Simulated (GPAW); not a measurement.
Consider BaO (P6_3/mmc).

```xyz
4
Lattice="3.8186 0.0000 0.0000 -1.9093 3.3070 0.0000 0.0000 0.0000 6.6542" Properties=species:S:1:pos:R:3 pbc="T T T"
Ba    1.9093    1.1023    4.9906
Ba    0.0000    2.2047    1.6635
O     0.0000    0.0000    0.0000
O     0.0000    0.0000    3.3271
```

Absorber: atom 3, with 6 Ba at 2.76 Å (octahedral, site symmetry -3m). Method: GPAW, LDA, full core hole (charged cell), 12-atom cell with 6.6 Å between holes, 4×4×3 k points, dipole transitions, Gaussian full width 0.9 eV up to 4 eV, rising linearly to 3.5 eV at 25 eV.

Predict the near-edge structure at the O K edge.

Main maxima up to 24 eV above the zero (height): 2.4 eV (1.96), 4.5 eV (1.81), 10.7 eV (0.93), 14.0 eV (1.09) and 21.4 eV (1.05). A K edge sees empty p states on the absorber. The total-energy difference plus the lowest empty eigenvalue puts the zero at 533.31 eV. One term is added: -8.83 eV, since the hole is spin-paired here and a spin-polarised one costs that much less in the free atom (computed apart). The photon energy is then 524.48 eV. The functional and the charged cell's background leave an error in such absolute values: in the free atom LDA prices this hole 4.1 eV below PBE (computed apart), and PBE is itself good to a few eV.

The O K spectrum (energy from the lowest empty level; intensity scaled to a mean of 1 over the first 20 eV; polarised curves are means over the symmetry-equivalent atoms):

```tsv
E (eV)	isotropic	ε ⊥ c	ε ∥ c
-2.0	0.00	0.00	0.00
-1.5	0.00	0.00	0.00
-1.0	0.00	0.00	0.00
-0.5	0.00	0.00	0.00
0.0	0.03	0.01	0.08
0.5	0.22	0.06	0.53
1.0	0.51	0.26	1.01
1.5	1.01	0.94	1.15
2.0	1.75	2.07	1.10
2.5	1.94	2.55	0.72
3.0	1.61	2.00	0.84
3.5	1.57	1.56	1.60
4.0	1.73	1.58	2.02
4.5	1.81	1.68	2.07
5.0	1.67	1.66	1.69
5.5	1.42	1.32	1.64
6.0	1.12	0.97	1.41
6.5	0.90	0.78	1.15
7.0	0.78	0.63	1.09
7.5	0.64	0.48	0.95
8.0	0.54	0.40	0.83
8.5	0.61	0.48	0.87
9.0	0.75	0.68	0.89
9.5	0.85	0.87	0.81
10.0	0.90	0.97	0.75
10.5	0.93	1.01	0.77
11.0	0.93	0.98	0.81
11.5	0.90	0.93	0.82
12.0	0.86	0.90	0.80
12.5	0.88	0.92	0.79
13.0	0.95	1.00	0.86
13.5	1.05	1.08	0.98
14.0	1.09	1.11	1.06
14.5	1.05	1.06	1.03
15.0	0.97	0.99	0.93
15.5	0.91	0.94	0.86
16.0	0.91	0.94	0.85
16.5	0.93	0.97	0.83
17.0	0.91	0.98	0.77
17.5	0.84	0.93	0.67
18.0	0.77	0.86	0.59
18.5	0.72	0.80	0.57
19.0	0.73	0.78	0.64
19.5	0.80	0.81	0.76
20.0	0.89	0.87	0.92
20.5	0.98	0.93	1.06
21.0	1.03	0.97	1.17
21.5	1.05	0.97	1.20
22.0	1.02	0.95	1.16
22.5	0.96	0.91	1.06
23.0	0.89	0.86	0.94
23.5	0.82	0.82	0.83
24.0	0.77	0.79	0.75
24.5	0.74	0.76	0.71
25.0	0.72	0.73	0.70
25.5	0.71	0.70	0.73
26.0	0.71	0.68	0.77
26.5	0.72	0.66	0.83
27.0	0.73	0.66	0.88
27.5	0.75	0.66	0.93
28.0	0.77	0.68	0.96
28.5	0.79	0.70	0.97
29.0	0.79	0.71	0.95
29.5	0.79	0.73	0.90
30.0	0.77	0.74	0.84
30.5	0.75	0.74	0.78
```

The mesh is coarse (0.31 Å⁻¹ between points), so small maxima may be mesh ripples. The structure is a computed Materials Project entry and may be a hypothetical form.

Run times and hardware (GPAW, LDA, BaO, cutoff 500 eV), all on 4 MPI ranks of Arm Neoverse V2, shared host:

| run | atoms | k-mesh | spectrum's k-mesh | empty bands | core hole | wall time |
| --- | --- | --- | --- | --- | --- | --- |
| SCF | 4 | 8×8×4 | – | – | – | 17 s |
| core-level spectrum | 12 | 3×3×3 | 4×4×3 | 153 | FCH | 5.3 min |

[Banner, clock and machine lines of the logs are left out without a mark of their own.]

[Logs are printed without paths, hosts, clocks, repeated set-up lines and the standing remarks that a program may print on its own settings, such as how far it seeks lower states.]

[Hosts, paths, dates, database ids (printed as entryN), source tags and the programs' standing remarks are cut or masked in the printed files.]

[Lists of maxima count a maximum above −3 eV only where it reaches 4 % of the highest in the window and stands out from its surroundings by 2 % of it (1.5 % where it reaches 55 %); shoulders and weaker maxima are passed over, and of the rest the first, up to two pre-edge ones and the few strongest are named.]
